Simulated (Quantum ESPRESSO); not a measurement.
# EuO: which magnetic order is lowest, part 2 of 3

Aim: find out which collinear order of EuO costs least.

Quantum ESPRESSO 7.5; PBE with U = 6 eV on Eu f (atomic projectors); plane waves with SSSP 1.3 efficiency PBE potentials, no spin-orbit coupling.

So far, absolute magnetization (μB): step 2 (run 1 (ferro +)) 7.21.

### Step 3. Run 2, typed as antiferro q=(0,1/2,1/2) +−

The cell is doubled to 4 atoms to hold this order. The wavevector q is in fractions of the reciprocal vectors of the crystal's primitive cell, as the cells of these inputs are built from it; moments change sign between cells as cos(2π q·R).

The input, pw.in:

```
&CONTROL
  calculation = 'scf'
  prefix = 'pwscf'
  outdir = './tmp'
  pseudo_dir = './pseudo'
  disk_io = 'nowf'
/
&SYSTEM
  ibrav = 0
  celldm(1) = 8
  nat = 4
  ntyp = 3
  ecutwfc = 55
  ecutrho = 440
  nbnd = 32
  occupations = 'smearing'
  smearing = 'fd'
  degauss = 0.00734986
  nspin = 2
  starting_magnetization(1) = 0.4118
  starting_magnetization(2) = -0.4118
  starting_magnetization(3) = 0
/
&ELECTRONS
  conv_thr = 8d-09
  electron_maxstep = 150
  mixing_beta = 0.3
/
ATOMIC_SPECIES
Eu1   151.9640 Eu.paw.z_17.atompaw.wentzcovitch.v1.2.upf
Eu2   151.9640 Eu.paw.z_17.atompaw.wentzcovitch.v1.2.upf
O      15.9990 O.pbe-n-kjpaw_psl.0.1.UPF
CELL_PARAMETERS alat
   0.0000000000000    0.6075351382789    0.6075351382789
   1.2150702765578    0.0000000000000    1.2150702765578
   1.2150702765578    0.6075351382789    0.6075351382789
ATOMIC_POSITIONS crystal
Eu1     0.0000000000    0.0000000000    0.0000000000
Eu2     0.0000000000    0.5000000000    0.0000000000
O       0.5000000000    0.0000000000    0.5000000000
O       0.5000000000    0.5000000000    0.5000000000
K_POINTS automatic
10 5 10 0 0 0
HUBBARD {atomic}
U Eu1-4f 6.0000
U Eu2-4f 6.0000
```

Command:

```console
OMP_NUM_THREADS=1 mpirun -n 4 pw.x -nk 4 -in pw.in > pw.out
```

Output:

```text
[banner, memory and clock lines left out]
Program PWSCF v.7.5 starts

     file Eu.paw.z_17.atompaw.wentzcovitch.v1.2.upf: wavefunction(s)  6S 0P 5D 0D 4F 0F renormalized
     file Eu.paw.z_17.atompaw.wentzcovitch.v1.2.upf: wavefunction(s)  6S 0P 5D 0D 4F 0F renormalized
     file O.pbe-n-kjpaw_psl.0.1.UPF: wavefunction(s)  2P renormalized
     Message from routine setup:
     using ibrav=0 with symmetry is DISCOURAGED, use correct ibrav instead

     bravais-lattice index     =            0
     lattice parameter (alat)  =       8.0000  a.u.
     unit-cell volume          =     459.2447 (a.u.)^3
     number of atoms/cell      =            4
     number of atomic types    =            3
     number of electrons       =        46.00
     number of Kohn-Sham states=           32
     kinetic-energy cutoff     =      55.0000  Ry
     charge density cutoff     =     440.0000  Ry
     scf convergence threshold =      8.0E-09
     mixing beta               =       0.3000
     number of iterations used =            8  plain     mixing
     Exchange-correlation= SLA  PW   PBX  PBC
                           (   1   4   3   4   0   0   0)
     Hubbard projectors: atomic
     Hubbard parameters of DFT+U (Dudarev formulation) in eV:
     U(Eu1-4f) =  6.0000
     U(Eu2-4f) =  6.0000

     Internal variables: lda_plus_u =T, lda_plus_u_kind = 0

     Internal variables: orbital_resolved =F, hub_pot_fix =F, apply_U = F

     celldm(1)=   8.000000  celldm(2)=   0.000000  celldm(3)=   0.000000
     celldm(4)=   0.000000  celldm(5)=   0.000000  celldm(6)=   0.000000

     crystal axes: (cart. coord. in units of alat)
               a(1) = (   0.000000   0.607535   0.607535 )
               a(2) = (   1.215070   0.000000   1.215070 )
               a(3) = (   1.215070   0.607535   0.607535 )

     reciprocal axes: (cart. coord. in units 2 pi/alat)
               b(1) = ( -0.822998  0.822998  0.822998 )
               b(2) = ( -0.000000 -0.822998  0.822998 )
               b(3) = (  0.822998  0.822998 -0.822998 )

     PseudoPot. # 1 for Eu read from file:
     Eu.paw.z_17.atompaw.wentzcovitch.v1.2.upf
     Pseudo is Projector augmented-wave + core cor, Zval = 17.0

     PseudoPot. # 2 for Eu read from file:
     Eu.paw.z_17.atompaw.wentzcovitch.v1.2.upf
     Pseudo is Projector augmented-wave + core cor, Zval = 17.0

     PseudoPot. # 3 for O  read from file:
     O.pbe-n-kjpaw_psl.0.1.UPF
     Pseudo is Projector augmented-wave + core cor, Zval =  6.0

     atomic species   valence    mass     pseudopotential
     Eu1              17.00   151.96400     Eu( 1.00)
     Eu2              17.00   151.96400     Eu( 1.00)
     O                 6.00    15.99900     O ( 1.00)

     Starting magnetic structure
     atomic species   magnetization
     Eu1             0.412
     Eu2            -0.412
     O               0.000

     16 Sym. Ops., with inversion, found

   Cartesian axes

     site n.     atom                  positions (alat units)
         1        Eu1    tau(   1) = (   0.0000000   0.0000000   0.0000000  )
         2        Eu2    tau(   2) = (   0.6075351   0.0000000   0.6075351  )
         3        O      tau(   3) = (   0.6075351   0.6075351   0.6075351  )
         4        O      tau(   4) = (   1.2150703   0.6075351   1.2150703  )

     number of k points=    63  Fermi-Dirac smearing, width (Ry)=  0.0073
                       cart. coord. in units 2pi/alat
        k(    1) = (   0.0000000   0.0000000   0.0000000), wk =   0.0020000
        k(    2) = (   0.0822998   0.0822998  -0.0822998), wk =   0.0160000
        k(    3) = (   0.1645995   0.1645995  -0.1645995), wk =   0.0160000
        k(    4) = (   0.2468993   0.2468993  -0.2468993), wk =   0.0160000
        k(    5) = (   0.3291991   0.3291991  -0.3291991), wk =   0.0160000
        [... 58 further k-points ...]

     Dense  grid:    71657 G-vectors     FFT dimensions: (  45,  96,  80)

     Smooth grid:    25313 G-vectors     FFT dimensions: (  36,  72,  60)

     Generating pointlists ...
     new r_m :   0.2506 (alat units)  2.0049 (a.u.) for type    1
     new r_m :   0.2506 (alat units)  2.0049 (a.u.) for type    2
     new r_m :   0.2506 (alat units)  2.0049 (a.u.) for type    3

     Initial potential from superposition of free atoms

     starting charge      45.9906, renormalised to      46.0000

     STARTING HUBBARD OCCUPATIONS:

     =================== HUBBARD OCCUPATIONS ===================
     ------------------------ ATOM    1 ------------------------
     Tr[ns(  1)] (up, down, total) =   6.00000  0.00000  6.00000
     Atomic magnetic moment for atom   1 =   6.00000
     [... lines left out ...]
     ------------------------ ATOM    2 ------------------------
     Tr[ns(  2)] (up, down, total) =   0.00000  6.00000  6.00000
     Atomic magnetic moment for atom   2 =  -6.00000
     [... lines left out ...]
     Number of occupied Hubbard levels =   12.0000

     Atomic wfc used for Hubbard projectors are NOT orthogonalized

     Starting wfcs are   72 randomized atomic wfcs
     Checking if some PAW data can be deallocated...

     Self-consistent Calculation

     iteration #  1     ecut=    55.00 Ry     beta= 0.30
     Davidson diagonalization with overlap
     ethr =  1.00E-02,  avg # of iterations =  1.6

     =================== HUBBARD OCCUPATIONS ===================
     ------------------------ ATOM    1 ------------------------
     Tr[ns(  1)] (up, down, total) =   6.99649  0.02342  7.01991
     Atomic magnetic moment for atom   1 =   6.97307
     [... lines left out ...]
     ------------------------ ATOM    2 ------------------------
     Tr[ns(  2)] (up, down, total) =   0.02348  6.99515  7.01863
     Atomic magnetic moment for atom   2 =  -6.97166
     [... lines left out ...]
     Number of occupied Hubbard levels =   14.0385

     total energy              =   -1368.45621560 Ry
     estimated scf accuracy    <       1.58790582 Ry

     total magnetization       =     0.00 Bohr mag/cell
     absolute magnetization    =    14.16 Bohr mag/cell

     iteration #  2     ecut=    55.00 Ry     beta= 0.30
     Davidson diagonalization with overlap
     ethr =  3.45E-03,  avg # of iterations =  3.6

     total energy              =   -1368.73740064 Ry
     estimated scf accuracy    <       0.26155515 Ry

     total magnetization       =     0.00 Bohr mag/cell
     absolute magnetization    =    14.23 Bohr mag/cell

     [... further iterations left out ...]

     iteration # 12     ecut=    55.00 Ry     beta= 0.30
     Davidson diagonalization with overlap
     ethr =  9.21E-11,  avg # of iterations =  4.9

     total energy              =   -1368.84846330 Ry
     estimated scf accuracy    <       0.00000001 Ry

     total magnetization       =    -0.00 Bohr mag/cell
     absolute magnetization    =    14.01 Bohr mag/cell

     iteration # 13     ecut=    55.00 Ry     beta= 0.30
     Davidson diagonalization with overlap
     ethr =  3.11E-11,  avg # of iterations =  2.0

     Magnetic moment per site  (integrated on atomic sphere of radius R)
     atom   1 (R=0.251)  charge= 13.8757  magn=  6.7098
     atom   2 (R=0.251)  charge= 13.8757  magn= -6.7098
     atom   3 (R=0.251)  charge=  6.4927  magn=  0.0319
     atom   4 (R=0.251)  charge=  6.4927  magn= -0.0319

     End of self-consistent calculation

     =================== HUBBARD OCCUPATIONS ===================
     ------------------------ ATOM    1 ------------------------
     Tr[ns(  1)] (up, down, total) =   6.91079  0.02297  6.93376
     Atomic magnetic moment for atom   1 =   6.88781
     [... lines left out ...]
     ------------------------ ATOM    2 ------------------------
     Tr[ns(  2)] (up, down, total) =   0.02297  6.91079  6.93376
     Atomic magnetic moment for atom   2 =  -6.88781
     [... lines left out ...]
     Number of occupied Hubbard levels =   13.8675

     Number of k-points >= 100: set verbosity='high' to print the bands.

     the Fermi energy is    13.4135 ev

!    total energy              =   -1368.84846330 Ry
     total all-electron energy =     -1586.542248 Ry
     estimated scf accuracy    <          8.6E-10 Ry
     smearing contrib. (-TS)   =      -0.00043080 Ry
     internal energy E=F+TS    =   -1368.84803250 Ry

     The total energy is F=E-TS. E is the sum of the following terms:
     one-electron contribution =    -134.23884652 Ry
     hartree contribution      =     108.16777364 Ry
     xc contribution           =     -57.97778440 Ry
     ewald contribution        =    -352.32235444 Ry
     Hubbard energy            =       0.04888547 Ry
     one-center paw contrib.   =    -932.52570625 Ry

     total magnetization       =    -0.00 Bohr mag/cell
     absolute magnetization    =    14.01 Bohr mag/cell

     convergence has been achieved in  13 iterations
```

Wall time 6.6 min (4 MPI ranks of Arm Neoverse N1, shared host); peak memory 1.4 GiB; 27 min of CPU time.

Spin moment in the atom's sphere by atom:

| atom | spin moment in the atom's sphere (μB) |
| --- | --- |
| Eu1 | 6.71 |
| Eu2 | -6.71 |
| O3 | 0.03 |
| O4 | -0.03 |

This step gave:

- smearing term TS: 0.005861 eV
- magnetization: 0 μB
- absolute magnetization: 14.01 μB
- final state: antiferromagnetic

Spin density in the ac plane of the conventional cell at fractional y = 0.000, with atoms of Eu and O within 0.2 Å of it.

Ten even steps from '_' (-7.8 e/Å³) to '@' (7.8 e/Å³), each cell a mean:
```
@@##++++++==++++==++++++**%%
**++++++++++++++++++++++++**
++++++++============++++++++
++++++++==============++++++
==++====================++==
============::::--==========
==++======--____::======++==
==++======--..__::======++==
============----============
++++++================++++++
++++++++==============++++++
++++++++++==++++==++++++++++
##**++++++++++++++++++++++##
@@##++++++==++++==++++++**@@
```
Columns run along a (5.1 Å), rows up along c (5.1 Å), edges of the conventional cell, whose origin can differ from the input's. Atoms in or near the plane, at fractional coordinates: Eu at (0.00, 0.00), Eu at (0.50, 0.50), O at (0.50, 0.00), O at (0.00, 0.50).

Valence density in the ac plane of the conventional cell at fractional y = 0.000, with atoms of Eu and O within 0.2 Å of it. It is the smooth field of the valence electrons, not physical close to the nuclei.

Ten even steps from '0' (0 e/Å³) to '9' (10 e/Å³), each cell a mean:
```
85100145200037
32000011000013
00000000000000
00000000000000
00000011000000
31000256300002
53000389610015
52000378510014
10000133200001
00000000000000
00000000000000
10000000000001
63000023100025
96100155300038
```
Columns run along a (5.1 Å), rows up along c (5.1 Å), edges of the conventional cell, whose origin can differ from the input's. Atoms in or near the plane, at fractional coordinates: Eu at (0.00, 0.00), Eu at (0.50, 0.50), O at (0.50, 0.00), O at (0.00, 0.50).

### Step 4. Run 3 (antiferro q=(0,0,1/2) +−)

The cell is doubled to 4 atoms to hold this order.

Changes to pw.in since step 3:

```diff
@@ -34,11 +34,11 @@
    0.0000000000000    0.6075351382789    0.6075351382789
-   1.2150702765578    0.0000000000000    1.2150702765578
-   1.2150702765578    0.6075351382789    0.6075351382789
+   0.6075351382789    0.0000000000000    0.6075351382789
+   1.2150702765578    1.2150702765578    0.0000000000000
 ATOMIC_POSITIONS crystal
 Eu1     0.0000000000    0.0000000000    0.0000000000
-Eu2     0.0000000000    0.5000000000    0.0000000000
-O       0.5000000000    0.0000000000    0.5000000000
-O       0.5000000000    0.5000000000    0.5000000000
+Eu2     0.0000000000    0.0000000000    0.5000000000
+O       0.5000000000    0.5000000000    0.2500000000
+O       0.5000000000    0.5000000000    0.7500000000
 K_POINTS automatic
-10 5 10 0 0 0
+10 10 5 0 0 0
 HUBBARD {atomic}
```

Output:

```text
     [... lines left out ...]
Program PWSCF v.7.5 starts
     [... lines left out ...]
     number of atoms/cell      =            4
     [... lines left out ...]
     number of electrons       =        46.00
     number of Kohn-Sham states=           32
     kinetic-energy cutoff     =      55.0000  Ry
     charge density cutoff     =     440.0000  Ry
     scf convergence threshold =      8.0E-09
     [... lines left out ...]
     12 Sym. Ops., with inversion, found
     [... lines left out ...]
     number of k points=    58  Fermi-Dirac smearing, width (Ry)=  0.0073
     [... lines left out ...]
     iteration # 13     ecut=    55.00 Ry     beta= 0.30
     [... lines left out ...]
     Magnetic moment per site  (integrated on atomic sphere of radius R)
     atom   1 (R=0.251)  charge= 13.8762  magn=  6.7151
     atom   2 (R=0.251)  charge= 13.8762  magn= -6.7151
     atom   3 (R=0.251)  charge=  6.4930  magn=  0.0000
     atom   4 (R=0.251)  charge=  6.4930  magn=  0.0000
     [... lines left out ...]
     Tr[ns(  1)] (up, down, total) =   6.91185  0.02271  6.93456
     [... lines left out ...]
     Tr[ns(  2)] (up, down, total) =   0.02271  6.91185  6.93456
     [... lines left out ...]
     the Fermi energy is    13.3991 ev
!    total energy              =   -1368.84852491 Ry
     [... lines left out ...]
     estimated scf accuracy    <          6.7E-10 Ry
     smearing contrib. (-TS)   =      -0.00040903 Ry
     [... lines left out ...]
     total magnetization       =    -0.00 Bohr mag/cell
     absolute magnetization    =    14.03 Bohr mag/cell
     convergence has been achieved in  13 iterations
```

Elapsed: 4.2 min, on 4 MPI ranks; peak memory 1.3 GiB; 17 min of CPU time.

Spin moment in the atom's sphere by atom:

| atom | spin moment in the atom's sphere (μB) |
| --- | --- |
| Eu1 | 6.72 |
| Eu2 | -6.72 |
| O3 | 0.00 |
| O4 | 0.00 |

This step gave:

```yaml
smearing_term_ts: 0.005565 eV
magnetization: 0 μB
absolute_magnetization: 14.03 μB
final_state: antiferromagnetic
```

### Step 5. What a mistake does

One input was spoiled on purpose, to see how the program answers.

The input, pw.in:

```
&CONTROL
  calculation = 'scf'
  prefix = 'pwscf'
  outdir = './tmp'
  pseudo_dir = './pseudo'
  disk_io = 'nowf'
/
&SYSTEM
  ibrav = 0
  nat = 2
  ntyp = 2
  ecutwfc = 55
  ecutrho = 440
  nbnd = 22
  occupations = 'smearing'
  smearing = 'fd'
  degauss = 0.00734986
  nspin = 2
  starting_magnetization(1) = 0.4118
  starting_magnetization(2) = 0
/
&ELECTRONS
  conv_thr = 4d-09
  electron_maxstep = 6
  mixing_beta = 0.3
/
ATOMIC_SPECIES
Eu    151.9640 Eu.paw.z_17.atompaw.wentzcovitch.v1.2.upf
O      15.9990 O.pbe-n-kjpaw_psl.0.1.UPF
CELL_PARAMETERS angstrom
   0.0000000000    2.5719500000    2.5719500000
   2.5719500000    0.0000000000    2.5719500000
   2.5719500000    2.5719500000    0.0000000000
ATOMIC_POSITIONS crystal
Eu      0.0000000000    0.0000000000    0.0000000000
O       0.5000000000    0.5000000000    0.5000000000
K_POINTS automatic
10 10 10 0 0 0
HUBBARD {atomic}
U Eu-4f 6.0000
```

Output:

```text
     [... lines left out ...]
Program PWSCF v.7.5 starts
     [... lines left out ...]
     number of atoms/cell      =            2
     [... lines left out ...]
     number of electrons       =        23.00
     number of Kohn-Sham states=           22
     kinetic-energy cutoff     =      55.0000  Ry
     charge density cutoff     =     440.0000  Ry
     scf convergence threshold =      4.0E-09
     [... lines left out ...]
     48 Sym. Ops., with inversion, found
     [... lines left out ...]
     number of k points=    47  Fermi-Dirac smearing, width (Ry)=  0.0073
     [... lines left out ...]
     iteration #  6     ecut=    55.00 Ry     beta= 0.30
     [... lines left out ...]
     estimated scf accuracy    <       0.00034557 Ry
     total magnetization       =     7.00 Bohr mag/cell
     absolute magnetization    =     7.22 Bohr mag/cell
     [... lines left out ...]
     convergence NOT achieved after   6 iterations: stopping
[key lines of the parts left out:]
total energy              =    -684.42640725 Ry
```

It took 33 s on 4 MPI ranks; peak memory 0.66 GiB.

Residual by cycle:

cycle, log10 residual and a bar from the least value:
```
        1        1.0 ##############################
        2        0.2 ########################
        3       -0.3 ####################
        4       -0.7 ################
        5       -2.7 
        6       -2.3 ###
```

The run stopped without converging, so none of its numbers is a property of the system.

After 6 cycles the residual stands at 0.0047. The cap of 6 cycles in the input ended the loop.

The fault put into the input: too few SCF iterations.

### Step 6. The states side by side

An order is kept where moments of 0.15 μB or more survive with the typed signs; meshes match where a doubled cell samples the same k points as the first cell.

Orders:

| start | final state | typed order kept | energy over the lowest (meV a seeded atom) | largest site moment (μB) | net moment (μB a cell of the first run) | mesh matched | CPU time (s) |
| --- | --- | --- | --- | --- | --- | --- | --- |
| ferro + | ferromagnetic | yes | 0 | 6.726 | 7 | yes | 262.5 |
| antiferro q=(0,1/2,1/2) +- | antiferromagnetic | yes | 31.09 | 6.71 | 0 | yes | 1593 |
| antiferro q=(0,0,1/2) +- | antiferromagnetic | yes | 30.67 | 6.715 | 0 | yes | 1011 |

### Step 7. A Heisenberg model

E = −Σ J e·e over ordered pairs of unit vectors, so each pair counts twice. As many shells are taken as there are differences of energy, so the couplings are solved for and no residual tests the model; further shells are folded in, and shells whose pairs keep their relative signs in all orders cancel and are not probed. Couplings from the energies:

| pair | distance (Å) | neighbours an atom | J (meV) |
| --- | --- | --- | --- |
| Eu-Eu | 3.637 | 12 | 1.943 |
| Eu-Eu | 5.144 | 6 | 0.6127 |

(Part 2 of 3 ends here.)

[Logs and program files are shortened in this print: banners, set-up blocks, solver, clock and traceback lines can be left out without a mark of their own.]

[Logs are printed without paths, hosts, clocks, repeated set-up lines and the standing remarks that a program may print on its own settings, such as how far it seeks lower states.]

[Hosts, paths, dates, database ids (printed as entryN), source tags and the programs' standing remarks are cut or masked in the printed files.]

[Where a cell is said to come from a database of computed structures, the database is the Materials Project.]
